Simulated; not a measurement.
**Charge state +1 of Mg_Si in SiC (F-43m)**

How does the lattice of SiC (F-43m) respond to Mg_Si at charge +1, and which states lie at the filling edge? The model is a cell of 54 host atoms with 1 Si taken out and 1 Mg put in.

Program: an electronic-structure code. Level of theory: plane-wave PAW DFT, r2SCAN; relaxation and single points of a defect supercell at fixed charge in a uniform background. Results are calculated unless marked as measured.

### Step 1. Starting point

The cell holds 54 atoms: 26 Si, 27 C and 1 Mg. Its edges and angles: a = 9.242 Å, b = 9.242 Å, c = 9.242 Å, α = 60.0°, β = 60.0°, γ = 60.0°. It derives from SiC (space group F-43m). Nearest the centre at fractional (0.333, 0.667, 0.667): Mg35 at 0.00 Å, C30 at 1.89 Å, C34 at 1.89 Å, C36 at 1.89 Å, C18 at 1.89 Å, Si25 at 3.08 Å, Si23 at 3.08 Å, Si13 at 3.08 Å. The cell carries charge +1.

Structure file:

```xyz
54
Lattice="0.0000 6.5349 6.5349 6.5349 0.0000 6.5349 6.5349 6.5349 0.0000" Properties=species:S:1:pos:R:3 pbc="T T T"
Si    0.0000    0.0000    0.0000
C     1.0891    1.0891    1.0891
Si    2.1783    2.1783    0.0000
C     3.2674    3.2674    1.0891
Si    4.3566    4.3566    0.0000
C     5.4457    5.4457    1.0891
Si    2.1783    0.0000    2.1783
C     3.2674    1.0891    3.2674
Si    4.3566    2.1783    2.1783
C     5.4457    3.2674    3.2674
Si    6.5349    4.3566    2.1783
C     7.6240    5.4457    3.2674
Si    4.3566    0.0000    4.3566
C     5.4457    1.0891    5.4457
Si    6.5349    2.1783    4.3566
C     7.6240    3.2674    5.4457
Si    8.7132    4.3566    4.3566
C     9.8023    5.4457    5.4457
Si    0.0000    2.1783    2.1783
C     1.0891    3.2674    3.2674
Si    2.1783    4.3566    2.1783
C     3.2674    5.4457    3.2674
Si    4.3566    6.5349    2.1783
C     5.4457    7.6240    3.2674
Si    2.1783    2.1783    4.3566
C     3.2674    3.2674    5.4457
Si    4.3566    4.3566    4.3566
C     5.4457    5.4457    5.4457
Si    6.5349    6.5349    4.3566
C     7.6240    7.6240    5.4457
Si    4.3566    2.1783    6.5349
C     5.4457    3.2674    7.6240
Si    6.5349    4.3566    6.5349
C     7.6240    5.4457    7.6240
Mg    8.7132    6.5349    6.5349
C     9.8023    7.6240    7.6240
Si    0.0000    4.3566    4.3566
C     1.0891    5.4457    5.4457
Si    2.1783    6.5349    4.3566
C     3.2674    7.6240    5.4457
Si    4.3566    8.7132    4.3566
C     5.4457    9.8023    5.4457
Si    2.1783    4.3566    6.5349
C     3.2674    5.4457    7.6240
Si    4.3566    6.5349    6.5349
C     5.4457    7.6240    7.6240
Si    6.5349    8.7132    6.5349
C     7.6240    9.8023    7.6240
Si    4.3566    4.3566    8.7132
C     5.4457    5.4457    9.8023
Si    6.5349    6.5349    8.7132
C     7.6240    7.6240    9.8023
Si    8.7132    8.7132    8.7132
C     9.8023    9.8023    9.8023
```

The host's dielectric constants go in as inputs: 7.06 for the electrons alone, 10.43 with the ions, computed on the host (DFPT, PBEsol, on the r2SCAN cell), and a cell off the functional's own equilibrium shifts the ionic part.

The cell's shortest repeat is 9.2 Å.

Spin is on, and the cell's moment is fixed at 1 μB.

### Step 2. Relaxation, r2SCAN

Random displacements of about 0.05 Å break the site symmetry at the start, so that the relaxation can reach a distorted minimum if there is one. Forces are taken on a 2×2×2 shifted mesh. The cell holds 1 electron fewer than the neutral one, with a uniform background that keeps it neutral on the whole. The electron count is odd, so at least one spin is unpaired; this run locks the moment at 1 μB.

Contents of qp1_M1.relax/input.yaml:

```yaml
crystal:
  lattice:
    - [0.0, 2.17829624, 2.17829624]
    - [2.17829624, 0.0, 2.17829624]
    - [2.17829624, 2.17829624, 0.0]
  atoms:
    - { symbol: Si, position: [0.0, 0.0, 0.0] }
    - { symbol: C, position: [0.25, 0.25, 0.25] }
  supercell: [3, 3, 3]
  defects: [{ substitution: { at: 34, symbol: Mg } }]
total_charge: 1
basis:
  ecutwfc: 500
  xc_grid: 2
hamiltonian:
  xc: r2scan
  pseudopotentials: { kind: paw, paw: { folder: soft_1 } }
kpoints:
  mp_grid: { grid: [2, 2, 2], shift: [0.5, 0.5, 0.5] }
magnetization:
  spin_polarized: true
  initial_magnetization: 1
  spin_locking: { lock_magnetization: hard }
scf:
  occupations: { method: fixed }
  max_iter: 80
output:
  forces: true
  charged_corrections: { epsilon: 7.06, static_epsilon: 10.43 }
relax:
  f_tol: 0.02
  max_steps: 80
  random_displacement: { amplitude: 0.05, seed: 664 }
checkpoint:
  write: "../qp1_M1.relax.run"
  compress: false
  write_wavefunctions: true
  write_every: 100000
```

Run with:

```bash
> dft run input.yaml --threads 4 --pin off --max-ram 7536MiB --backend cpu --events-out ev --progress --plain --runs-dir out
```

Numbers of over 12 decimals in the logs are rounded to 6 here.

Output:

```text
[... repeated set-up lines and file paths are left out, and long positions are rounded to six places ...]
Warning: This run holds its total moment fixed (magnetization.spin_locking.lock_magnetization: hard) and mixes its density by anderson or broyden (scf.mixing.algorithm, typed or taken by auto). [...]
Engine: dft, aarch64-unknown-linux-gnu
Pseudopotentials: kind: paw
Pseudopotential: Si, paw, valence charge 4, recommended cutoff 500 eV (meta_gga), soft_1/Si.paw
Pseudopotential: C, paw, valence charge 4, recommended cutoff 500 eV (meta_gga), soft_1/C.paw
Pseudopotential: Mg, paw, valence charge 10, recommended cutoff 500 eV (meta_gga), soft_1/Mg.paw
Functional definition: r2SCAN
  parameter k0 = 0.174
  parameter k1 = 0.065
  parameter a1 = 4.9479
  exchange = r2scan_x(k0 = k0, k1 = k1, a1 = a1)
  correlation = r2scan_c
Crystal: 54 atoms, lattice volume = 558.142 Å³
Basis set: ecut = 500 eV, 14163 PW (Γ), exchange–correlation on 144×144×144 points (8 copies of the dense FFT grid, shifted against one another)
Bands: 165, of which v1, the nominal top of the filled ones, is band 111 counted from 1 (110 counted from 0)
Symmetry: 1 space group operations
k-points: 4 of 8 (time reversal used)
Non-local potential: Si, projectors of the file, l = 0: 2, l = 1: 2, l = 2: 1
Non-local potential: C, projectors of the file, l = 0: 2, l = 1: 2, l = 2: 1
Non-local potential: Mg, projectors of the file, l = 0: 3, l = 1: 2, l = 2: 1
PAW form: soft (Blöchl's): semilocal exchange-correlation on the pseudo side does not see the compensation charge
PAW frozen core: Si, regenerated for the run's functional (the file was generated under x = pbe(κ = 0.804, μ = 0.219515), c = pbe(β = 0.066725))
PAW frozen core: C, regenerated for the run's functional (the file was generated under x = pbe(κ = 0.804, μ = 0.219515), c = pbe(β = 0.066725))
PAW frozen core: Mg, regenerated for the run's functional (the file was generated under x = pbe(κ = 0.804, μ = 0.219515), c = pbe(β = 0.066725))
PAW one-centre angular grid: Si, 302 points (default); XC on 160 Gauss nodes
PAW one-centre angular grid: C, 302 points (default); XC on 219 of its mesh's 2255 points in the sphere
PAW one-centre angular grid: Mg, 302 points (default); XC on 224 Gauss nodes
Initial density: superposition of atomic densities (chi_scale 0.1, normalization cell, long waves kept (reshape's long-wave potential 0.20 eV rms))
Starting moments: Σ|m| = 1 μB on 54 of 54 sites
Initial wavefunctions: pseudopotential atomic-orbital guess
Functional: x = r2scan, c = r2scan; τ floored in thin density (d = 2e-4 eV/Å³)
SCF iter   1: F=—  HF=-25393.768539 eV  |F-HF|=—  |Δ(HF+E_count)|=         —  Δρ=7.31e-2 (↑7.31e-2 ↓7.17e-2)  dr2=1.61e2  dr2_τ=3.68e0  dr2_m=1.44e-2  M=1.000 μB ∫|m|=1.001 μB  β_m=1.20  ethr=3.10e-3  ⟨swp⟩=5.0  Hψ=4526  notcnv=0  defer=412
preconditioner: auto → Resta (q_TF=auto, 2.338 Å⁻¹)  ε∞=3.8  [insulator: Δε(μ)=0.046 eV  Ē_g=13.667 eV  n_scr=112 (ndim 8)  ℏωp=22.9 eV  f_vac=0.000  ε∞_Penn≈3.8]
spin=Collinear: Resta preconditioning applied to the charge; magnetization (m = ρ↑ − ρ↓) channel mixes plain (no charge-response kernel on spin).
SCF iter   2: F=—  HF=-25362.864321 eV  |F-HF|=—  |Δ(HF+E_count)|=    3.09e1  Δρ=4.20e-2 (↑4.20e-2 ↓4.19e-2)  dr2=4.87e1  dr2_τ=2.40e-1  dr2_m=3.66e-2  M=1.000 μB ∫|m|=1.159 μB  β_m=1.20  ethr=3.10e-3  ⟨swp⟩=3.0  Hψ=2297  notcnv=0  defer=418  κ⁻¹=1.0e0(r=1)
SCF iter   3: F=—  HF=-25353.853516 eV  |F-HF|=—  |Δ(HF+E_count)|=    9.01e0  Δρ=1.81e-2 (↑1.76e-2 ↓1.81e-2)  dr2=5.98e0  dr2_τ=3.92e-2  dr2_m=1.22e-2  M=1.000 μB ∫|m|=1.420 μB  β_m=1.20  ethr=3.10e-3  ⟨swp⟩=3.0  Hψ=1967  notcnv=0  defer=418  κ⁻¹=8.5e-2(r=2)
SCF iter   4: F=—  HF=-25354.072728 eV  |F-HF|=—  |Δ(HF+E_count)|=   2.19e-1  Δρ=1.07e-2 (↑1.07e-2 ↓1.05e-2)  dr2=1.53e0  dr2_τ=8.73e-3  dr2_m=1.35e-3  M=1.000 μB ∫|m|=1.609 μB  β_m=1.20  ethr=2.70e-3  ⟨swp⟩=3.0  Hψ=2102  notcnv=0  defer=418  κ⁻¹=1.1e-2(r=3)
SCF iter   5: F=—  HF=-25354.294834 eV  |F-HF|=—  |Δ(HF+E_count)|=   2.22e-1  Δρ=5.69e-3 (↑5.37e-3 ↓5.69e-3)  dr2=4.30e-1  dr2_τ=3.69e-3  dr2_m=5.61e-3  M=1.000 μB ∫|m|=1.556 μB  β_m=1.20  ethr=6.92e-4  ⟨swp⟩=2.0  Hψ=956  notcnv=0  defer=419  κ⁻¹=3.3e-3(r=4)
SCF iter   6: F=—  HF=-25354.358605 eV  |F-HF|=—  |Δ(HF+E_count)|=   6.38e-2  Δρ=2.98e-3 (↑2.69e-3 ↓2.98e-3)  dr2=1.53e-1  dr2_τ=8.67e-4  dr2_m=1.38e-3  M=1.000 μB ∫|m|=1.490 μB  β_m=1.20  ethr=1.95e-4  ⟨swp⟩=2.8  Hψ=1614  notcnv=0  defer=420  κ⁻¹=8.1e-4(r=5)
SCF iter   7: F=—  HF=-25354.372053 eV  |F-HF|=—  |Δ(HF+E_count)|=   1.34e-2  Δρ=9.93e-4 (↑9.93e-4 ↓9.78e-4)  dr2=1.72e-2  dr2_τ=2.67e-4  dr2_m=1.10e-3  M=1.000 μB ∫|m|=1.611 μB  β_m=1.20  ethr=6.95e-5  ⟨swp⟩=3.0  Hψ=1812  notcnv=0  defer=420  κ⁻¹=1.4e-4(r=6)
SCF iter   8: F=—  HF=-25354.375667 eV  |F-HF|=—  |Δ(HF+E_count)|=   3.61e-3  Δρ=5.12e-4 (↑5.12e-4 ↓4.97e-4)  dr2=3.19e-3  dr2_τ=3.05e-5  dr2_m=1.36e-4  M=1.000 μB ∫|m|=1.637 μB  β_m=1.20  ethr=7.79e-6  ⟨swp⟩=2.9  Hψ=1705  notcnv=0  defer=420  κ⁻¹=2.7e-5(r=7)
SCF iter   9: F=—  HF=-25354.376820 eV  |F-HF|=—  |Δ(HF+E_count)|=   1.15e-3  Δρ=3.12e-4 (↑2.54e-4 ↓3.12e-4)  dr2=1.11e-3  dr2_τ=1.04e-5  dr2_m=5.75e-5  M=1.000 μB ∫|m|=1.671 μB  β_m=1.20  ethr=1.44e-6  ⟨swp⟩=2.0  Hψ=2050  notcnv=0  defer=420  κ⁻¹=5.3e-6(r=8)
SCF iter  10: F=—  HF=-25354.377504 eV  |F-HF|=—  |Δ(HF+E_count)|=   6.84e-4  Δρ=1.48e-4 (↑9.20e-5 ↓1.48e-4)  dr2=2.30e-4  dr2_τ=3.72e-6  dr2_m=3.29e-5  M=1.000 μB ∫|m|=1.698 μB  β_m=1.20  ethr=5.04e-7  ⟨swp⟩=2.0  Hψ=1813  notcnv=0  defer=420  κ⁻¹=3.2e-6(r=8)
SCF iter  11: F=—  HF=-25354.377708 eV  |F-HF|=—  |Δ(HF+E_count)|=   2.04e-4  Δρ=7.05e-5 (↑5.56e-5 ↓7.05e-5)  dr2=6.05e-5  dr2_τ=9.94e-7  dr2_m=1.01e-5  M=1.000 μB ∫|m|=1.711 μB  β_m=1.20  ethr=1.04e-7  ⟨swp⟩=2.6  Hψ=1837  notcnv=0  defer=420  κ⁻¹=7.4e-6(r=8)
SCF iter  12: F=—  HF=-25354.377801 eV  |F-HF|=—  |Δ(HF+E_count)|=   9.25e-5  Δρ=5.17e-5 (↑3.64e-5 ↓5.17e-5)  dr2=2.73e-5  dr2_τ=4.68e-7  dr2_m=5.19e-6  M=1.000 μB ∫|m|=1.723 μB  β_m=1.20  ethr=2.74e-8  ⟨swp⟩=3.0  Hψ=1968  notcnv=0  defer=420  κ⁻¹=6.2e-6(r=8)
SCF iter  13: F=—  HF=-25354.377865 eV  |F-HF|=—  |Δ(HF+E_count)|=   6.39e-5  Δρ=3.29e-5 (↑2.32e-5 ↓3.29e-5)  dr2=9.85e-6  dr2_τ=1.62e-7  dr2_m=1.95e-6  M=1.000 μB ∫|m|=1.736 μB  β_m=1.20  ethr=4.52e-9  ⟨swp⟩=2.9  Hψ=4767  notcnv=0  κ⁻¹=5.2e-6(r=8)
SCF iter  14: F=—  HF=-25354.377895 eV  |F-HF|=—  |Δ(HF+E_count)|=   3.07e-5  Δρ=1.93e-5 (↑1.49e-5 ↓1.93e-5)  dr2=3.96e-6  dr2_τ=5.63e-8  dr2_m=6.34e-7  M=1.000 μB ∫|m|=1.746 μB  β_m=1.20  ethr=4.46e-9  ⟨swp⟩=5.0  Hψ=4260  notcnv=0  κ⁻¹=5.0e-6(r=8)
[...]
relax step   6: F+E_penalty+E_count = -25358.27854383 eV  Δ(F+E_penalty+E_count) = -5.652e-8 eV  max|allowed force component| = 1.260e-2 eV/Å  Δτ_max = 0.0000 Å  (3 SCF iters, accepted)
relax step   7: F+E_penalty+E_count = -25358.27856254 eV  Δ(F+E_penalty+E_count) = -1.871e-5 eV  max|allowed force component| = 4.813e-3 eV/Å  Δτ_max = 0.0012 Å  (5 SCF iters, accepted)
SCF iter   1: F=—  HF=-25358.278564 eV  |F-HF|=—  |Δ(HF+E_count)|=         —  Δρ=1.93e-5 (↑1.78e-5 ↓1.93e-5)  dr2=7.49e-6  dr2_τ=1.52e-6  dr2_m=8.32e-8  M=1.000 μB ∫|m|=1.652 μB  β_m=1.20  ethr=3.27e-8  ⟨swp⟩=4.0  Hψ=2597  notcnv=0  defer=389
SCF iter   2: F=—  HF=-25358.278566 eV  |F-HF|=—  |Δ(HF+E_count)|=   1.44e-6  Δρ=1.24e-5 (↑1.24e-5 ↓1.24e-5)  dr2=2.46e-6  dr2_τ=2.93e-8  dr2_m=3.88e-9  M=1.000 μB ∫|m|=1.652 μB  β_m=1.20  ethr=3.39e-9  ⟨swp⟩=2.0  Hψ=2259  notcnv=0  defer=389  κ⁻¹=1.0e0(r=1)
SCF iter   3: F=—  HF=-25358.278566 eV  |F-HF|=—  |Δ(HF+E_count)|=   7.12e-8  Δρ=7.89e-6 (↑7.84e-6 ↓7.89e-6)  dr2=8.83e-7  dr2_τ=9.57e-9  dr2_m=1.03e-9  M=1.000 μB ∫|m|=1.652 μB  β_m=1.20  ethr=1.11e-9  ⟨swp⟩=2.0  Hψ=1492  notcnv=0  defer=389  κ⁻¹=9.1e-2(r=2)
SCF iter   4: F=—  HF=-25358.278566 eV  |F-HF|=—  |Δ(HF+E_count)|=   1.57e-7  Δρ=3.20e-6 (↑3.04e-6 ↓3.20e-6)  dr2=1.61e-7  dr2_τ=1.38e-9  dr2_m=1.45e-9  M=1.000 μB ∫|m|=1.651 μB  β_m=1.20  ethr=3.99e-10  ⟨swp⟩=2.0  Hψ=1822  notcnv=0  defer=389  κ⁻¹=1.1e-2(r=3)
SCF iter   5: F=-25358.278566 eV  HF=-25358.278566 eV  |F-HF|=8.39e-9  |Δ(HF+E_count)|=   4.10e-8  Δρ=1.30e-6 (↑1.30e-6 ↓1.26e-6)  dr2=2.52e-8  dr2_τ=2.69e-10  dr2_m=2.60e-10  M=1.000 μB ∫|m|=1.651 μB  ethr=4.52e-11  ⟨swp⟩=4.0  Hψ=3576  notcnv=0
SCF 8 converged in 5 iterations: F = -25358.278566 eV  dr2 = 2.52e-8
relax step   8: F+E_penalty+E_count = -25358.27856608 eV  Δ(F+E_penalty+E_count) = -3.540e-6 eV  max|allowed force component| = 4.224e-4 eV/Å  Δτ_max = 0.0008 Å  (5 SCF iters, accepted)
NSCF: frozen V_eff on 4 k-points
the band table was solved once a step of the walk had ended and its energy, with any forces and stress, was formed, with the checks that follow a solve (7718 applications of the Hamiltonian). They found nothing against the state; [...]
iter 1 solved again at ethr=1.14e-11 eV; its pass at ethr=3.10e-3 eV (dr2=2.52e-8 eV) is discarded
SCF iter   1: F=—  HF=-25358.278566 eV  |F-HF|=—  |Δ(HF+E_count)|=         —  Δρ=1.30e-6 (↑1.30e-6 ↓1.26e-6)  dr2=2.52e-8  dr2_τ=2.68e-10  dr2_m=2.59e-10  M=1.000 μB ∫|m|=1.651 μB  β_m=1.20  ethr=1.14e-11  ⟨swp⟩=1.0  Hψ=3672  notcnv=0
SCF iter   2: F=-25358.278566 eV  HF=-25358.278566 eV  |F-HF|=7.52e-9  |Δ(HF+E_count)|=   6.21e-9  Δρ=9.56e-7 (↑9.56e-7 ↓9.39e-7)  dr2=1.17e-8  dr2_τ=1.10e-10  dr2_m=7.03e-11  M=1.000 μB ∫|m|=1.651 μB  ethr=1.14e-11  ⟨swp⟩=3.0  Hψ=2861  notcnv=0
SCF 9 converged in 2 iterations: F = -25358.278566 eV  dr2 = 1.17e-8
NSCF: frozen V_eff on 4 k-points
the band table was solved once a step of the walk had ended and its energy, with any forces and stress, was formed, with the checks that follow a solve (4912 applications of the Hamiltonian). They found nothing against the state; [...]
SCF converged after 2 iterations
Stability not checked: this state was not tested for a lower state beside it, because the mixer in use, unlike msr1, does not test its closes by its own steps (another_mixer; see scf.mixing.algorithm and scf.lower_state_search)
Magnetization: 1.0000 μB (111.0000 up, 110.0000 down)
Absolute magnetization: 1.6554 μB (∫|ρ↑−ρ↓|, with the PAW one-centre terms)
Spin contamination: 0.2763 ħ² per cell (⟨S²⟩ above its minimum at these occupations)
Per-site moments (μB) at R_I (Å): [(-0.000102477, 0.777531), (-0.00281827, 0.776218), (-4.397815812403101e-6, 0.777850), [... 51 left out ...]
Free energy (F): -25358.278566 eV
Harris-Foulkes:  -25358.278566 eV  (|F-HF|=7.52e-9)
Internal energy: -25358.278566 eV  (E = F + TS)
E sigma→0 (E₀):  -25358.278566 eV
Fermi energy:    9.536341 (↑ 9.478943, ↓ 9.593739) eV
--- Per-component energies (eV) ---
  E_band       = 340.425107
  E_kinetic    = 3624.245317
  E_local      = -4349.741218  (includes V_loc(G=0)·N_el)
  E_nonlocal   = 1364.334639
  E_hartree    = 1506.114723
  E_xc         = -2700.366301
  E_vxc        = -3150.504890  (∫ρ·V_xc dr)
  E_paw        = -16522.700938  (= ΣΔE_a)
  E_vpaw       = -307.574839  (= ΣTr[D̂ρ^β])
  E_aug_tail   = 0.000357  (compensation charges beyond the density's cutoff)
  E_vtau       = 147.436436  (kinetic-family band-sum trace: ∫τ·v_τ [+ j·A + Jᵃ·Aᵃ] dr)
  E_ewald      = -8277.482782
  E_core_change = -2.682364  (= ΣΔE_core)
  E_smearing   = -0.000000  (= −TS)
  E_closure    = -0.000000  (closes the sum)
  E_deformation_potential = 18.062910  (in the stress; not in F)
  Σ components = -25358.278566   (vs F -25358.278566, Δ=0.00e0)
--- Forces (eV/Å), atoms counted from 1 ---
  atom   1  Si    -0.00002299     0.00000709    -0.00004527
  atom   2  C     -0.00004005    -0.00021809    -0.00025416
  [... 2 atoms left out ...]
  atom   5  Si    -0.00021145     0.00018899     0.00001981
  [... 7 atoms left out ...]
  atom  13  Si     0.00023081    -0.00022472    -0.00029356
  [... 4 atoms left out ...]
  atom  18  C      0.00002698    -0.00018342    -0.00000881
  [... 4 atoms left out ...]
  atom  23  Si    -0.00026987    -0.00013655    -0.00032388
  [... 6 atoms left out ...]
  atom  30  C     -0.00007593    -0.00005874    -0.00001389
  atom  31  Si     0.00015307     0.00004270    -0.00005095
  [... 2 atoms left out ...]
  atom  34  C      0.00021355     0.00003267    -0.00008553
  atom  35  Mg    -0.00012547    -0.00026811    -0.00038526
  atom  36  C     -0.00000570    -0.00015074     0.00018945
  [... 16 atoms left out ...]
  atom  53  Si     0.00000310    -0.00022201    -0.00022671
  [... 1 atom left out ...]
  max |Σ_I F_I| component: 6.89e-3 eV/Å
--- Charged-cell corrections in eV (Makov–Payne, q = +1.000 e, ε = 10.430) ---
  F (periodic)     = -25358.278566  (uncorrected; the corrections below are reported, never added to it)
  E_corr1          = +0.242156  (monopole, q²α_M/2εL)
  F Makov-Payne    = -25358.036410  (F + E_corr1; no measured alignment; for a localised charge, not one spread in a band: unchecked)
  no potential alignment in this run, which stands beside a crystal: run the host's input off dft write-host-input, and read the two finished runs by dft place-levels (neither reads a slab, a wire or a sheet, whose cell leaves a vacuum)
--- Band table (eV; the first three rows and the last of 8) ---
  k-point 0 ↑: bands = ["-67.4633", "-32.6000", "-32.5831", "-32.5735", [... 157 left out ...] "18.1448", "18.1609", "18.2930", "18.4532"]
  k-point 1 ↑: bands = ["-67.4633", "-32.6000", "-32.5831", "-32.5735", [... 157 left out ...] "17.9932", "18.0253", "18.0589", "18.2663"]
  [... further k-points left out ...]
--- Relaxed structure (8 steps of the walk, 8 accepted, 0 SCFs on fresh bases) ---
  F+E_penalty+E_count = -25358.27856608 eV   max|allowed force component| = 4.224e-4 eV/Å
  atoms:
    - { symbol: Si, position: [0.000296, 0.000385, -1.7038157635270216e-6] }
    - { symbol: C, position: [0.083692, 0.083586, 0.083198] }
    [... 2 atoms left out ...]
    - { symbol: Si, position: [0.000229, 0.003054, 0.665216] }
    [... 7 atoms left out ...]
    - { symbol: Si, position: [0.000235, 0.665602, 0.002663] }
    [... 4 atoms left out ...]
    - { symbol: C, position: [0.054105, 0.760199, 0.759811] }
    [... 4 atoms left out ...]
    - { symbol: Si, position: [0.332319, 0.003847, 0.665009] }
    [... 6 atoms left out ...]
    - { symbol: C, position: [0.426809, 0.387928, 0.759598] }
    - { symbol: Si, position: [0.332319, 0.665394, 0.003459] }
    [... 2 atoms left out ...]
    - { symbol: C, position: [0.426814, 0.759992, 0.387522] }
    - { symbol: Mg, position: [0.333407, 0.667413, 0.667003] }
    - { symbol: C, position: [0.427162, 0.760288, 0.759905] }
    [... 16 atoms left out ...]
    - { symbol: Si, position: [0.670593, 0.665665, 0.665280] }
    [... 1 atom left out ...]
```

Elapsed: 7.7 min, on 4 threads of Arm Neoverse V1, shared host; peak memory 3.3 GiB.

Step by step:

```
step  energy less that of the first step (eV)  largest force component (eV/Å)
   1                                   0.0000                          4.9177
   2                                  -2.9196                          2.4787
   3                                  -3.8920                          0.2569
   4                                  -3.8983                          0.1355
   5                                  -3.9006                          0.0126
   6                                  -3.9006                          0.0126
   7                                  -3.9007                          0.0048
   8                                  -3.9007                          0.0004
```

The atoms that moved most (Å, from the sites as typed, ahead of the random displacement, the mean shift of all atoms taken out):

```
atom      dx      dy      dz  length
 C36   0.131   0.131   0.131   0.227
 C18   0.130  -0.129  -0.129   0.224
 C34  -0.126  -0.126   0.127   0.219
 C30  -0.126   0.127  -0.126   0.219
Si31   0.013   0.014  -0.019   0.027
Si23   0.013  -0.019   0.014   0.027
Si53  -0.017   0.015   0.015   0.027
 Si5   0.009  -0.010   0.017   0.022
```

The largest force component ends at 0.0004 eV/Å, within the tolerance of 0.02 eV/Å. The energy fell by 3.90 eV, counted from the randomly displaced start.

Neighbours of Mg35 at the end:

```
atom  distance (Å)
 C18         2.108
 C34         2.109
 C30         2.109
 C36         2.109
 Si5         3.091
Si13         3.091
Si21         3.095
Si23         3.095
Si31         3.095
Si25         3.095
Si17         3.098
Si51         3.098
Si47         3.098
Si33         3.100
Si29         3.100
Si53         3.100
```

(Continued in part 2 of 2.)

[Logs are printed without paths, hosts, clocks, repeated set-up lines and the standing remarks that a program may print on its own settings, such as how far it seeks lower states.]

[Hosts, paths, dates, database ids (printed as entryN), source tags and the programs' standing remarks are cut or masked in the printed files.]

[A defect's name tells the site on which it was built; relaxed atoms can leave that site.]

[For some hosts the program warned that the k-mesh of the response run may be too coarse for force constants and the static dielectric constant; such warnings are not shown here.]
